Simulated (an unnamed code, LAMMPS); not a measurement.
# Glassy 57SiO2-43MgO (mol %) (59 atoms) in motion

Wanted: a short trajectory of glassy 57SiO2-43MgO (mol %) (59 atoms) with its pair distributions.

Main program and level: unnamed code; Kohn-Sham DFT, PBE, PAW (set soft_2), plane waves.

This is a report of a sequence of runs, with most program output left out.

### 1. Starting point

The cell holds 59 atoms: 13 Si, 10 Mg and 36 O. Cell: a = 9.088 Å, b = 9.088 Å, c = 9.088 Å, α = 90.0°, β = 90.0°, γ = 90.0°. 59 atoms (13 Si, 10 Mg, 36 O) placed at random at 2.46 g/cm³, melted at 4000 K for 10 ps at fixed volume with the Morse and Coulomb pair potential with partial charges (Pedone, Malavasi, Menziani, Cormack and Segre, J. Phys. Chem. B 110, 11780 (2006)). Quenched from 4000 K to 300 K at 5 K/ps and fixed volume, held 10 ps at zero pressure.

Before any run, some limits are plain. The quench rate of 5 K/ps is orders of magnitude faster than experiment, which tends to freeze in extra defects. The network of bonds at the start is that of the classical potential that made the cell. Only the Γ point is sampled, in a cell whose shortest periodic width is 9 Å.

### 2. Making the structure

A classical potential makes the cell, at a small fraction of what the same run would cost in DFT.

This step: classical MD, Morse and Coulomb pair potential with partial charges (Pedone, Malavasi, Menziani, Cormack and Segre, J. Phys. Chem. B 110, 11780 (2006)) (LAMMPS 22 Jul 2025 - Update 4).

The input, in.lmp:

```
# melt-quench of Si13Mg10O36
units metal
atom_style charge
boundary p p p
region box block 0 9.2780 0 9.2780 0 9.2780
create_box 3 box
mass 1 28.0850   # Si
mass 2 24.3050   # Mg
mass 3 15.9990   # O
create_atoms 1 random 13 751743 NULL overlap 1.5 maxtry 2000
create_atoms 2 random 10 751750 NULL overlap 1.5 maxtry 2000
create_atoms 3 random 36 751757 NULL overlap 1.5 maxtry 2000
pair_style hybrid/overlay pedone 5.5 coul/long 8.0
pair_coeff * * coul/long
pair_coeff 1 3 pedone 0.340554 2.006700 2.100000 1   # Si-O
pair_coeff 2 3 pedone 0.038908 2.281000 2.586153 5   # Mg-O
pair_coeff 3 3 pedone 0.042395 1.379316 3.618701 22   # O-O
set type 1 charge 2.4
set type 2 charge 1.2
set type 3 charge -1.2
kspace_style pppm 1.0e-4
neigh_modify delay 0 every 1 check yes
thermo_style custom step time temp pe press density
thermo_modify norm yes
timestep 0.002
thermo 100
min_style cg
minimize 1e-4 1e-4 200 2000
reset_timestep 0
velocity all create 4000 751744 mom yes dist gaussian
fix lim all nve/limit 0.05
fix lan all langevin 4000 4000 0.2 751745 zero yes
thermo 500
run 1000 post no
# [... 7 lines left out ...]
fix md all nvt temp 4000 300 0.2
run 370000 post no
unfix md
thermo 1666
fix md all npt temp 300 300 0.2 iso 0 0 2
run 5000 post no
unfix md
write_dump all custom glass.dump id type xs ys zs modify sort id
```

Run with:

```sh
> lmp -in in.lmp -log none -nocite
```

### 3. Dynamics at 400 K

A Nosé–Hoover thermostat steers the temperature while disturbing the dynamics little. The time step is 1.0 fs.

The input, input.yaml:

```yaml
crystal:
  lattice:
    - [9.08761, 0.0, 0.0]
    - [0.0, 9.08761, 0.0]
    - [0.0, 0.0, 9.08761]
  atoms:
    - { symbol: Si, position: [0.00906, 0.03886, 0.25053] }
    - { symbol: Si, position: [0.94968, 0.16491, 0.57661] }
    - { symbol: Si, position: [0.11869, 0.90876, 0.75015] }
    - { symbol: Si, position: [0.09356, 0.5554, 0.24622] }
    - { symbol: Si, position: [0.64654, 0.73603, 0.56668] }
    - { symbol: Si, position: [0.61377, 0.5271, 0.84444] }
    - { symbol: Si, position: [0.47219, 0.15715, 0.33378] }
    - { symbol: Si, position: [0.53654, 0.68298, 0.12282] }
[... 47 atom lines left out ...]
    - { symbol: O, position: [0.43256, 0.12287, 0.75067] }
    - { symbol: O, position: [0.62674, 0.95204, 0.97604] }
    - { symbol: O, position: [0.59036, 0.13264, 0.20242] }
    - { symbol: O, position: [0.76672, 0.4754, 0.91503] }
kpoints:
  mp_grid: { grid: [1, 1, 1] }
hamiltonian:
  xc: pbe
scf:
  occupations: { method: fixed }
output:
  forces: true
md:
  timestep: 1.0
  n_steps: 200
  ensemble: nvt_nose_hoover
  temperature: 400
  initial_velocities: maxwell_boltzmann
  seed: 5301
```

Run with:

```sh
> dft run input.yaml --threads 4 --pin off --max-ram 8192MiB --backend cpu --events-out ev --progress --plain --runs-dir out
```

It took 6.4 min on 4 threads of Arm Neoverse V2, shared host; peak memory 0.85 GiB.

The program notes that it switched symmetry off.

The trajectory, sampled:

```
time (fs)  T (K)  potential (meV/atom)  conserved (meV/atom)
      0.0    400                   0.0                  0.00
     13.0    562                 -20.8                 -0.05
     27.0    459                  -8.5                  0.00
     40.0    479                 -12.4                 -0.03
     53.0    485                 -14.9                 -0.05
     67.0    497                 -18.8                 -0.07
     80.0    471                 -17.9                 -0.06
     93.0    373                  -7.7                 -0.03
    107.0    492                 -24.7                 -0.08
    120.0    403                 -15.1                 -0.04
    133.0    386                 -14.4                 -0.02
    147.0    471                 -26.4                 -0.08
    160.0    411                 -19.8                 -0.06
    173.0    361                 -14.3                 -0.04
    187.0    423                 -22.8                 -0.07
    200.0    486                 -31.4                 -0.09
```

Mean square displacement from the first frame to the last: Si 0.017 Å², Mg 0.047 Å², O 0.054 Å².

The mean square displacement by time lag:

```
time lag (fs)  Mg (Å²)   O (Å²)  Si (Å²)
          1.0   3.6e-5   6.9e-5   4.5e-5
          5.0   8.9e-4  0.00168  0.00107
          9.0  0.00282  0.00512  0.00320
         13.0  0.00568  0.00974  0.00589
         21.0   0.0133   0.0199   0.0108
         25.0   0.0175   0.0246   0.0124
         29.0   0.0217   0.0291   0.0135
         34.0   0.0268   0.0344   0.0147
         38.0   0.0306   0.0385   0.0156
         42.0   0.0341   0.0423   0.0168
         46.0   0.0372   0.0457   0.0180
         54.0   0.0425   0.0508   0.0204
         58.0   0.0447   0.0525   0.0215
         62.0   0.0466   0.0540   0.0224
         67.0   0.0487   0.0558   0.0236
         71.0   0.0501   0.0574   0.0246
         75.0   0.0515   0.0594   0.0257
         79.0   0.0527   0.0617   0.0267
         87.0   0.0548   0.0664   0.0284
         91.0   0.0558   0.0686   0.0289
         95.0   0.0566   0.0706   0.0291
        100.0   0.0574   0.0725   0.0291
```

Over the second half of 200 fs the temperature averages 423 K with swings of 35 K r.m.s. The conserved energy stays within 0.10 meV/atom, peak to peak. From first frame to last O has the largest mean square displacement, 0.054 Å² at the end; the farthest move is 0.56 Å. The count of bonds goes from 97 in the first frame to 98 in the last, by one set of cutoffs: 1 pairs passed out of them and 2 came within. The run spans 0.20 ps, too short for its means to be equilibrium values.

### 4. Local order late in the run

The g(r) is a mean over the second half; what follows it is taken at the last frame.

Density 2.62 g/cm³, 12.72 Å³ an atom.

Mean of 14 frames. Pair distribution functions g(r), in bins of 0.2 Å:

| r (Å) | total | O-O | O-Si | O-Mg | Si-Si | Si-Mg | Mg-Mg |
| --- | --- | --- | --- | --- | --- | --- | --- |
| 1.50 | 0.62 | 0.00 | 2.31 | 0.00 | 0.00 | 0.00 | 0.00 |
| 1.70 | 2.68 | 0.00 | 9.96 | 0.00 | 0.00 | 0.00 | 0.00 |
| 1.90 | 0.59 | 0.00 | 0.03 | 2.82 | 0.00 | 0.00 | 0.00 |
| 2.10 | 0.93 | 0.00 | 0.00 | 4.48 | 0.00 | 0.00 | 0.00 |
| 2.30 | 0.24 | 0.06 | 0.00 | 1.05 | 0.00 | 0.00 | 0.00 |
| 2.50 | 0.61 | 1.43 | 0.00 | 0.34 | 0.00 | 0.15 | 0.00 |
| 2.70 | 1.46 | 3.55 | 0.07 | 0.36 | 0.10 | 0.53 | 0.17 |
| 2.90 | 0.97 | 1.52 | 0.30 | 0.47 | 1.37 | 1.47 | 1.86 |
| 3.10 | 1.00 | 0.94 | 0.25 | 0.56 | 3.83 | 2.77 | 2.73 |
| 3.30 | 0.89 | 0.84 | 0.57 | 0.52 | 0.69 | 2.91 | 2.33 |
| 3.50 | 0.90 | 0.81 | 1.11 | 0.69 | 0.16 | 1.75 | 0.64 |
| 3.70 | 0.84 | 0.63 | 1.15 | 0.88 | 0.50 | 0.69 | 1.31 |
| 3.90 | 1.04 | 0.70 | 1.58 | 1.27 | 0.48 | 0.53 | 0.70 |
| 4.10 | 1.21 | 0.78 | 2.02 | 1.46 | 0.46 | 0.38 | 0.72 |
| 4.30 | 1.15 | 0.76 | 1.65 | 1.56 | 0.74 | 0.57 | 0.65 |

Bonds by pair of elements; cutoffs follow the first minimum of g(r), held within bounds set by covalent radii, and pairs that aren't listed don't count as bonded:

| pair A-B | cutoff (Å) | bonds | mean length (Å) | spread (Å) | shortest (Å) | B about A | A about B |
| --- | --- | --- | --- | --- | --- | --- | --- |
| O-Si | 2.12 | 52 | 1.64 | 0.05 | 1.52 | 1.44 | 4 |
| O-Mg | 2.58 | 46 | 2.10 | 0.168 | 1.88 | 1.28 | 4.6 |

How many atoms have how many bonded neighbours:

```csv
element,mean,2,3,4,5
Mg,4.6,0,0,4,6
O,2.72,13,20,3,0
Si,4,0,0,13,0
```

Bond angles (no mean is given where the spread exceeds 20°):

```
  angle  count  mean (°)  spread (°)
 O-Mg-O     84         -           -
 O-Si-O     78       109         6.8
Mg-O-Si     50       118          18
Mg-O-Mg     25       104        16.7
Si-O-Si     16       141        13.6
```

Oxygen atoms by the number of network formers (Si, P, Ge, B, Al, As, Ga) bound to them:

```
network formers bound to O  O atoms  per cent
                         0        0         0
                         1       20      55.6
                         2       16      44.4
```

Network units: each former by its oxygen neighbours and how many of them bridge to another former:

```
former  O neighbours  bridging O  atoms
    Si             4           1      4
    Si             4           2      1
    Si             4           3      6
    Si             4           4      2
```

Bond length by coordination (bonds to H left out):

```csv
element,coordination,atoms,mean bond length (Å)
Mg,4,4,2.03
Mg,5,6,2.14
O,2,13,1.65
O,3,20,1.92
O,4,3,2.01
```

Rings of the network by King's shortest-path rule, up to 12 atoms, one path for each pair of neighbours; H, halogens, alkali and alkaline-earth atoms are left out, and the last column divides by all other atoms, bonded or not:

```
ring size (atoms)  rings  per network atom
               12      2             0.041
```

For some of the pairs, g(r) has its first main peak near 2.7 Å (O-O), 1.6 Å (O-Si), 2.0 Å (O-Mg), 3.1 Å (Si-Si), 3.2 Å (Si-Mg) and 3.0 Å (Mg-Mg). With the cutoffs above, 60 % of Mg atoms have 5, 56 % of O atoms have 3 and all Si atoms have 4 bonded neighbours. 44 % of the oxygens bridge two formers (Si) and 56 % are non-bridging. The commonest Si unit has 4 oxygens, 3 of them shared with other formers (6 of 13 atoms). All rings counted have 12 atoms.

### 5. Single point at the last frame

The last frame is solved again with fuller output, to read the electronic structure of a thermally displaced geometry.

The input, input.yaml:

```yaml
crystal:
  lattice:
    - [9.08761, 0.0, 0.0]
    - [0.0, 9.08761, 0.0]
    - [0.0, 0.0, 9.08761]
  atoms:
    - { symbol: Si, position: [0.00623, 0.05025, 0.25279] }
    - { symbol: Si, position: [0.95995, 0.15427, 0.57567] }
    - { symbol: Si, position: [0.12603, 0.90132, 0.74712] }
    - { symbol: Si, position: [0.09182, 0.56022, 0.24306] }
    - { symbol: Si, position: [0.6334, 0.74623, 0.57701] }
    - { symbol: Si, position: [0.61995, 0.53863, 0.8342] }
    - { symbol: Si, position: [0.46636, 0.15807, 0.34102] }
    - { symbol: Si, position: [0.53046, 0.67115, 0.12943] }
[... 47 atom lines left out ...]
    - { symbol: O, position: [0.4455, 0.12317, 0.75687] }
    - { symbol: O, position: [0.6447, 0.94006, 0.9673] }
    - { symbol: O, position: [0.56995, 0.12589, 0.19433] }
    - { symbol: O, position: [0.78151, 0.4905, 0.92191] }
kpoints:
  mp_grid: { grid: [1, 1, 1] }
hamiltonian:
  xc: pbe
scf:
  occupations: { method: fixed }
output:
  forces: true
  stress: true
  populations: true
  dos:
    method: { smearing: { sigma: 0.08 } }
    de: 0.1
    projected: { site_lists: { Mg: [Mg], O: [O], Si: [Si] } }
  eigenvalues: true
  write_density: true
  write_potential: true
  volumetric_format: npy
  elf: true
```

Wall time 6 s (4 threads); peak memory 0.86 GiB.

The run gave:

```yaml
free_energy: -47998.0200 eV
free_energy_per_atom: -813.5258 eV/atom
scf_cycles: 9
pressure: 1.431 GPa
r_m_s_force_component: 0.9203 eV/Å
longest_force: 3.617 eV/Å
fermi_energy: 3.857 eV
spacing_of_highest_filled_and_lowest_empty_level: 3.918 eV
spilling_of_the_projection: 0.01096
```

Neighbours are counted within 2.12 Å (O-Si), 2.58 Å (O-Mg), the cutoffs taken from the dynamics.

Length of the force by element and coordination:

```
element  coordination  atoms  mean length of the force (eV/Å)  spread  least  most
     Mg           all     10                            0.846   0.380  0.235  1.73
     Mg             4      4                            0.798   0.558  0.235  1.73
     Mg             5      6                            0.878   0.174  0.676  1.19
      O           all     36                             1.30   0.637  0.355  3.31
      O             2     13                             1.40   0.786  0.355  3.31
      O             3     20                             1.27   0.532  0.627  2.75
      O             4      3                             1.05   0.446  0.415  1.38
     Si           all     13                             2.11   0.781  0.956  3.62
```

Löwdin charges by element and coordination (they lack the spilled electrons, 0.068 e an atom on average):

```csv
element,coordination,atoms,mean charge (e),spread,least,most
Mg,all,10,1.63,0.0077,1.62,1.64
Mg,4,4,1.63,0.0068,1.62,1.64
Mg,5,6,1.63,0.0083,1.62,1.64
O,all,36,-0.947,0.126,-1.12,-0.776
O,2,13,-0.814,0.0541,-0.994,-0.776
O,3,20,-1.01,0.0892,-1.12,-0.823
O,4,3,-1.08,0.0207,-1.10,-1.05
Si,all,13,1.68,0.0559,1.60,1.77
```

Density of states as counts of states in windows of 1 eV (from the Fermi level), total and the larger projections:

| from (eV) | to (eV) | total | O p | Si p | O s |
| --- | --- | --- | --- | --- | --- |
| -18 | -17 | 17.9 | 0.3 | 2.3 | 14.1 |
| -17 | -16 | 21.1 | 0.2 | 2.6 | 17.5 |
| -16 | -15 | 1.0 | 0.0 | 0.1 | 0.9 |
| -15 | -10 | 0.0 | 0.0 | 0.0 | 0.0 |
| -10 | -9 | 2.2 | 1.4 | 0.1 | 0.1 |
| -9 | -8 | 6.5 | 4.4 | 0.4 | 0.4 |
| -8 | -7 | 7.3 | 5.1 | 0.8 | 0.4 |
| -7 | -6 | 12.7 | 9.3 | 1.9 | 0.5 |
| -6 | -5 | 9.6 | 7.3 | 1.3 | 0.3 |
| -5 | -4 | 29.7 | 23.7 | 3.1 | 1.3 |
| -4 | -3 | 32.1 | 27.6 | 2.1 | 1.0 |
| -3 | -2 | 42.1 | 38.7 | 1.3 | 0.6 |
| -2 | -1 | 42.7 | 40.7 | 0.7 | 0.3 |
| -1 | 0 | 30.6 | 29.5 | 0.3 | 0.2 |
| 0 | 1 | 0.6 | 0.6 | 0.0 | 0.0 |
| 1 | 3 | 0.0 | 0.0 | 0.0 | 0.0 |
| 3 | 4 | 2.0 | 0.0 | 0.0 | 0.5 |
| 4 | 5 | 0.0 | 0.0 | 0.0 | 0.0 |

The curve was stored every 0.10 eV, coarse against its broadening of 0.08 eV, so these counts are rough.

With fixed occupations the program's Fermi level is the highest filled level; weight inside the gap is the broadening of levels at its edges.

Between -26 and -18 eV lie 32 more states.

The stored curve holds about 288 of the 368 electrons; the rest, give or take the few that broadening carries across the Fermi level, lie in deeper levels below its range.

The levels nearest the highest filled one (over half full), pooled over k-points and spins:

```csv
level less the highest filled one (eV),occupation
-0.409,2
-0.294,2
-0.224,2
-0.105,2
-0.0543,2
0,2
3.92,0
5.78,0
6.09,0
6.29,0
6.38,0
6.56,0
```

Electrostatic potential energy in the ac plane at fractional y = 0.659, with atoms of Si and Mg and O within 0.2 Å of it. With pseudopotentials it is smooth inside the atoms' cores, unlike the true potential.

Ten even steps from '0' (-43 eV) to '9' (11 eV), each cell a mean:
```
7899999999982038999987534
4899999999971027999986100
4899999999995358889986100
7899999999999888889987523
8999999999999988889998877
9999999999999998767999999
9999999999999998523899999
8899999999999988423899999
7789999999999987657999988
1158999999999876578999985
0027999999985676578999972
0037999999940167789999974
5578999999840169999999987
8889878999975699999999998
9998635999999999999999989
9988646999999999999998878
8878878999999999999988888
8767899999998889999988899
8777899999986568756898999
8778899999861015523799999
5227999999840004634899999
2006999999850005889999998
4137999999975357999999999
8789999999997578999998888
```
Columns run along a (9.1 Å; values clipped at the 3rd and 97th percentile), rows up along c (9.1 Å). Atoms in or near the plane, at fractional coordinates: Si at (0.53, 0.13), Mg at (0.03, 0.54), Mg at (0.94, 0.90), O at (0.53, 0.94), O at (0.06, 0.09), O at (0.50, 0.49).

[end of part 1 of 2]

[Logs are printed without paths, hosts, clocks, repeated set-up lines and the standing remarks that a program may print on its own settings, such as how far it seeks lower states.]

[Hosts, paths, dates, database ids (printed as entryN), source tags and the programs' standing remarks are cut or masked in the printed files.]
